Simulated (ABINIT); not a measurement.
# LiBr (P6_3mc): G0W0 with ABINIT, start to end, part 3 of 3

Aim: the G0W0 gap of LiBr (P6_3mc) on LDA, step by step.

ABINIT 10.8.3; LDA and many-body steps on it, plane waves. Known limits of the many-body steps: not at the basis limit; no spin-orbit coupling; coarse k mesh.

So far. Step 3 (Bands along the symmetry lines): The gap is 4.634 eV, as in the run before at this level. Step 4 (Empty states on the mesh, 3×3×2 mesh, 81 bands): On this mesh the gap is 4.634 eV.

## (5) Screening, 3×3×2 mesh, 75 bands, screening to 106.1 eV

The RPA dielectric matrix is built and inverted for each q.

This step: RPA screening on LDA, plane waves, norm-conserving pseudopotentials.

Input file run.abi:

```
acell 3*1.0 Angstrom
rprim 
  4.139870978409 -0.000000000002 0.000000000000
  -2.069935489203 3.585233435693 0.000000000000
  0.000000000000 0.000000000000 6.693291490000
ntypat 2
znucl 3 35
natom 4
typat 1 1 2 2
xred 
  0.666666666667 0.333333333333 0.876875240000
  0.333333333333 0.666666666667 0.376875240000
  0.666666666667 0.333333333333 0.498122760000
  0.333333333333 0.666666666667 0.998122760000
pp_dirpath "pseudos"
pseudos "Li.upf, Br.upf"
ecut 33
ngkpt 3 3 2
nshiftk 1
shiftk 0 0 0
kptopt 1
chksymbreak 0
istwfk *1
occopt 1
irdwfk 1
optdriver 3
nband 75
ecuteps 3.9
inclvkb 2
awtr 1
symchi 1
indata_prefix "in"
outdata_prefix "out"
tmpdata_prefix "tmp"
```

The run is started by

```console
$ OMP_NUM_THREADS=1 mpirun -n 4 abinit run.abi > log
```

Numbers of over 12 decimals in the logs are rounded to 6 here.

The program printed:

```text
.Version 10.8.3 of ABINIT. v10.8.2 released Aug 2026.

 Symmetries : space group P6_3 m c (#186); Bravais hP (primitive hexag.)
[... echo of the input left out ...]
== DATASET  1 ==================================================================
-   mpi_nproc: 4, omp_nthreads: 1 (-1 if OMP is not activated)

--- !DatasetInfo
iteration_state: {dtset: 1, }
dimensions: {natom: 4, nkpt: 6, mband: 75, nsppol: 1, nspinor: 1, nspden: 1, mpw: 6102, }
cutoff_energies: {ecut:  33.0, pawecutdg:  -1.0, }
electrons: {nelect:   2.00000000E+01, charge:   0.00000000E+00, occopt:   1.00000000E+00, tsmear:   1.00000000E-02, }

 SCREENING: Calculation of the susceptibility and dielectric matrices

 Based on a program developped by R.W. Godby, V. Olevano, G. Onida, and L. Reining.
 Incorporated in ABINIT by V. Olevano, G.-M. Rignanese, and M. Torrent.
.Using double precision arithmetic ; gwpc =  8

[... cell and pseudopotentials left out ...]
--------------------------------------------------------------------------------

 ==== K-mesh for the wavefunctions ====
 Number of points in the irreducible wedge :     6
[... list of points left out ...]
 Together with 12 symmetry operations and time-reversal symmetry
 yields    18 points in the full Brillouin Zone.

 ==== Q-mesh for the screening function ====
 Number of points in the irreducible wedge :     6
[... list of points left out ...]
 Together with 12 symmetry operations and time-reversal symmetry
 yields    18 points in the full Brillouin Zone.

 setmesh: FFT mesh size selected  =    27x   27x   48
          total number of points  =        34992

 vcoul_init : cutoff-mode = AUXILIARY_FUNCTION
 q-points for optical limit:   1
     1)      0.000010    0.000020    0.000030

- screening: taking advantage of time-reversal symmetry
- Maximum band index for partially occupied states nbvw = 10
- Remaining bands to be divided among processors   nbcw = 65
- Number of bands treated by each node ~16

 Number of electrons calculated from density =   20.0000; Expected =   20.0000
 average of density, n =  0.029832
 r_s =    2.0002
 omega_plasma =   16.6610 [eV]

 calculating chi0 at frequencies [eV] :
  1    0.000000E+00    0.000000E+00
  2    0.000000E+00    1.666097E+01

--------------------------------------------------------------------------------
  q-point number  1        q = ( 0.000000, 0.000000, 0.000000) [r.l.u.]
--------------------------------------------------------------------------------
[... chi0 elements left out ...]
 For q-point:  0.000010 0.000020 0.000030
  dielectric constant =   2.8130
  dielectric constant without local fields =   3.3647

  Average fulfillment of the sum rule on Im[epsilon] for q-point    1 :     69.40  [%]
[... wings left out ...]
  q-point number  2        q = ( 0.333333, 0.000000, 0.000000) [r.l.u.]
--------------------------------------------------------------------------------
[... chi0 elements left out ...]
  Average fulfillment of the sum rule on Im[epsilon] for q-point    2 :     75.56  [%]

 [... 4 further q-points ...]
```

Run time: 26 s. Hardware: 4 MPI ranks of Intel Xeon Platinum 8259CL at 2.50GHz (Skylake/Cascade Lake), shared host; peak memory 0.78 GiB; 1.7 min of CPU time.

This step gave:

```yaml
eps_infinity_with_local_fields_on_this_mesh_along_the_program_s_q_direction: 2.813
the_same_without_local_fields: 3.365
plasma_frequency: 16.66 eV
plane_waves_in_the_screening_matrix: 251
```

Local fields lower ε∞ by 16 %. On a Γ-centred mesh this coarse the value itself is usually too large, while a short band sum pulls it down.

## (6) Self-energy, 3×3×2 mesh, 75 bands, screening to 106.1 eV

The self-energy is evaluated for the states that the input lists, and the levels follow from it, in one-shot runs by the linearised quasiparticle equation.

This step: G0W0 on LDA, plane waves, norm-conserving pseudopotentials.

Edit run.abi of step 5 so:

```diff
@@ -25,8 +25,15 @@
 irdwfk 1
-optdriver 3
+optdriver 4
 nband 75
+gwcalctyp 0
+ecutsigx 33
+symsigma 1
+nkptgw 1
+kptgw 
+  0.0000000000 0.0000000000 0.0000000000
+bdgw 
+  8 12
 ecuteps 3.9
-inclvkb 2
-awtr 1
-symchi 1
+irdscr 1
+ppmodel 1
 indata_prefix "in"
```

The program printed:

```text
.Version 10.8.3 of ABINIT. v10.8.2 released Aug 2026.

 Symmetries : space group P6_3 m c (#186); Bravais hP (primitive hexag.)
[... echo of the input left out ...]
== DATASET  1 ==================================================================
-   mpi_nproc: 4, omp_nthreads: 1 (-1 if OMP is not activated)

--- !DatasetInfo
iteration_state: {dtset: 1, }
dimensions: {natom: 4, nkpt: 6, mband: 75, nsppol: 1, nspinor: 1, nspden: 1, mpw: 6102, }
cutoff_energies: {ecut:  33.0, pawecutdg:  -1.0, }
electrons: {nelect:   2.00000000E+01, charge:   0.00000000E+00, occopt:   1.00000000E+00, tsmear:   1.00000000E-02, }

 SIGMA: Calculation of the GW corrections

 Based on a program developped by R.W. Godby, V. Olevano, G. Onida, and L. Reining.
 Incorporated in ABINIT by V. Olevano, G.-M. Rignanese, and M. Torrent.
.Using double precision arithmetic ; gwpc =  8

[... cell and pseudopotentials left out ...]
--------------------------------------------------------------------------------

 ==== K-mesh for the wavefunctions ====
 Number of points in the irreducible wedge :     6
[... list of points left out ...]
 Together with 12 symmetry operations and time-reversal symmetry
 yields    18 points in the full Brillouin Zone.

 ==== Q-mesh for screening function ====
 Number of points in the irreducible wedge :     6
[... list of points left out ...]
 Together with 12 symmetry operations and time-reversal symmetry
 yields    18 points in the full Brillouin Zone.

 vcoul_init : cutoff-mode = AUXILIARY_FUNCTION
 q-points for optical limit:   1
     1)      0.000010    0.000020    0.000030
 setmesh: FFT mesh size selected  =    36x   36x   72
          total number of points  =        93312

 Number of electrons calculated from density =   20.0000; Expected =   20.0000
 average of density, n =  0.029832
 r_s =    2.0002
 omega_plasma =   16.6610 [eV]

 === KS Band Gaps ===
  >>>> For spin  1
   Minimum direct gap =   4.6339 [eV], located at k-point      :   0.0000  0.0000  0.0000
   Fundamental gap    =   4.6339 [eV], Top of valence bands at :   0.0000  0.0000  0.0000
                                       Bottom of conduction at :   0.0000  0.0000  0.0000
 SIGMA fundamental parameters:
 PLASMON POLE MODEL  1
 number of plane-waves for SigmaX                 6039
 number of plane-waves for SigmaC and W            251
 number of plane-waves for wavefunctions          6039
 number of bands                                    75
 number of independent spin polarizations            1
 number of spinorial components                      1
 number of k-points in IBZ                           6
 number of q-points in IBZ                           6
 number of symmetry operations                      12
 number of k-points in BZ                           18
 number of q-points in BZ                           18
 number of frequencies for dSigma/dE                 9
 frequency step for dSigma/dE [eV]                0.25
 number of omega for Sigma on real axis              0
 max omega for Sigma on real axis  [eV]           0.00
 zcut for avoiding poles [eV]                     0.10

 EPSILON^-1 parameters (SCR file):
 dimension of the eps^-1 matrix on file            251
 dimension of the eps^-1 matrix used               251
 number of plane-waves for wavefunctions          6039
 number of bands                                    75
 number of q-points in IBZ                           6
 number of frequencies                               2
 number of real frequencies                          1
 number of imag frequencies                          1

 matrix elements of self-energy operator (all in [eV])

 Perturbative Calculation

--- !SelfEnergy_ee
iteration_state: {dtset: 1, }
kpoint     : [   0.000,    0.000,    0.000, ]
spin       : 1
KS_gap     :    4.634
QP_gap     :    7.046
Delta_QP_KS:    2.412
data: !SigmaeeData |
     Band     E0 <VxcDFT>   SigX SigC(E0)      Z dSigC/dE  Sig(E)    E-E0       E
        8  -1.089 -12.919 -16.584   2.155   0.815  -0.228 -14.149  -1.230  -2.319
        9  -1.089 -12.919 -16.584   2.155   0.815  -0.228 -14.149  -1.230  -2.319
       10  -1.047 -12.934 -16.521   2.109   0.815  -0.227 -14.138  -1.204  -2.251
       11   3.587  -7.533  -3.325  -2.791   0.853  -0.173  -6.325   1.208   4.795
       12   5.619  -8.015  -3.455  -2.897   0.848  -0.179  -6.605   1.410   7.029

== END DATASET(S) ==============================================================
================================================================================

 -outvars: echo values of variables after computation  --------
           etotal      0.0000000000E+00
            nband          75
             nkpt           6
          spgroup         186
 [... the other variables as echoed above ...]

 Calculation completed.
```

Run time: 8 s. Hardware: 4 MPI ranks; peak memory 0.65 GiB; 31 s of CPU time.

This step gave:

| Quantity | Value |
| --- | --- |
| G0W0 gap on the points computed | 7.046 eV |
| starting gap on the mesh | 4.634 eV |
| k of the valence top | 0, 0, 0 |
| k of the conduction bottom | 0, 0, 0 |
| Z at the valence top | 0.815 |
| Z at the conduction bottom | 0.853 |
| least direct G0W0 gap on the computed points | 7.046 eV |

The gap on the mesh goes from 4.63 eV to 7.05 eV, a correction of +2.41 eV.

Limits: finite bands, cutoff and mesh; no spin-orbit coupling; coarse k mesh. v1 is the top filled band, c1 the lowest empty one. The levels before and after the correction (eV, zero at the valence-band top of each column):

```csv
,conduction bottom,valence top
Kohn-Sham,4.63,0.00
G0W0,7.05,0.00
```

```csv
,level,energy (eV)
Kohn-Sham,Γ v3-v2,-0.042
Kohn-Sham,Γ v1,0.000
Kohn-Sham,Γ c1,4.634
Kohn-Sham,Γ c2,6.666
G0W0,Γ v3-v2,-0.068
G0W0,Γ v1,0.000
G0W0,Γ c1,7.046
G0W0,Γ c2,9.280
```

## (7) Where the time went

Times are wall times on 4 MPI ranks of Intel Xeon Platinum 8259CL at 2.50GHz (Skylake/Cascade Lake), shared host, good to a factor of about two.

```csv
step,time,share,memory (GiB)
ground state,45 s,22 %,0.43
bands along the symmetry lines,66 s,33 %,0.44
empty states on the mesh,56 s,28 %,0.37
screening,26 s,13 %,0.78
self-energy,8 s,4 %,0.65
```

## (8) Results

| Quantity | Value |
| --- | --- |
| LDA gap | 4.63 eV, direct |
| G0W0 gap on the mesh | 7.05 eV |
| GW settings | 3×3×2 mesh, 75 bands, screening to 106.1 eV, Godby-Needs plasmon pole |
| known limits | not at the basis limit; no spin-orbit coupling; coarse k mesh |

**Reading.** G0W0 moves the gap on the mesh from 4.63 eV to 7.05 eV (+2.41 eV), with Z of 0.81 and 0.85 at the edges. Local fields lower the RPA ε∞ on this mesh from 3.36 to 2.81; a Γ-centred mesh this coarse tends to raise both, most where the direct gap is narrow, while a short band sum lowers them. Only 1 of the mesh's irreducible points was corrected, so a valley elsewhere could overtake. Bands and cutoff are finite, so the gap is not at the basis limit. The miss can reach some tenths of an eV and take either sign; the mesh is an error of its own. In the G0W0 run levels were corrected at 1 k point alone, so a gap called «on the mesh» is the least over those, and an edge elsewhere would be missed. The 3×3×2 mesh is coarse for this cell, which bears on the long-range parts of exchange and screening. The many-body steps are scalar-relativistic: spin-orbit coupling is not in them.

[Paths, hosts, dates, memory and timing lines, banners, echoed tables and standing remarks are left out of the program output.]

[Logs are printed without paths, hosts, clocks, repeated set-up lines and the standing remarks that a program may print on its own settings, such as how far it seeks lower states.]

[Runs of the session that timed out or met a known fault of the program may be left out.]

[Hosts, paths, dates, database ids (printed as entryN), source tags and the programs' standing remarks are cut or masked in the printed files.]

[G0W0 gaps are taken among the corrected bands and points alone; a level outside them can change the order at an edge.]

[Where the unnamed code stands beside ABINIT at settings called matched, ABINIT's density can come from a denser mesh and the files from another edition; pairs whose starting gaps differed by over 0.03 eV were left out, so agreement reads better than it is.]
